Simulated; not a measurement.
An input for the program (SrHfO3 (Pm-3m)):

```yaml
crystal:
  lattice:
    - [4.1138, 0.0, 0.0]
    - [0.0, 4.1138, 0.0]
    - [0.0, 0.0, 4.1138]
  atoms:
    - { symbol: Sr, position: [0.5, 0.5, 0.5] }
    - { symbol: Hf, position: [0.0, 0.0, 0.0] }
    - { symbol: O, position: [0.5, 0.0, 0.0] }
    - { symbol: O, position: [0.0, 0.5, 0.0] }
    - { symbol: O, position: [0.0, 0.0, 0.5] }
  symmetry: { detect: false }
kpoints:
  mp_grid: { grid: [4, 4, 4] }
hamiltonian:
  xc: lda
  pseudopotentials: { kind: paw, paw: { folder: soft_1 }, xc_functional: pbe }
scf:
  occupations: { method: fixed }
gw:
  n_empty_bands: 73
  ecut_chi: 60
  qp_bands: [v2, c2]
  qp_kpoints: band_edges
  screening: { model: contour_deformation }
```

```sh
dft run input.yaml --threads 4 --pin off --max-ram 138240MiB --backend cuda --events-out ev --progress --plain --runs-dir out --devices 1 --max-vram 26GiB
```

How long will it take on 1 × NVIDIA H100 80GB HBM3 (shared by 3 runs) with 4 threads of AMD EPYC 7R13 (Zen 3), shared host, and how much memory?

It took 16 s; on shared hardware allow 8.2 s to 33 s. Peak host memory was 1.1 GiB. The sizes that set the cost: 1357 plane waves a state, 36 irreducible k points, 100 bands summed, 81 plane waves in the screening and 11 SCF cycles.

The screening grows as filled bands × empty bands × pairs of k points, times the square of the screening basis for the matrix.

[Paths, hosts, dates, memory and timing lines, banners, echoed tables and standing remarks are left out of the program output.]

[Logs are printed without paths, hosts, clocks, repeated set-up lines and the standing remarks that a program may print on its own settings, such as how far it seeks lower states.]

[Runs of the session that timed out or met a known fault of the program may be left out.]

[Cells called generated may have been cut or substituted from an entry of the Crystallography Open Database or the Materials Project.]

[Hosts, paths, dates, database ids (printed as entryN), source tags and the programs' standing remarks are cut or masked in the printed files.]
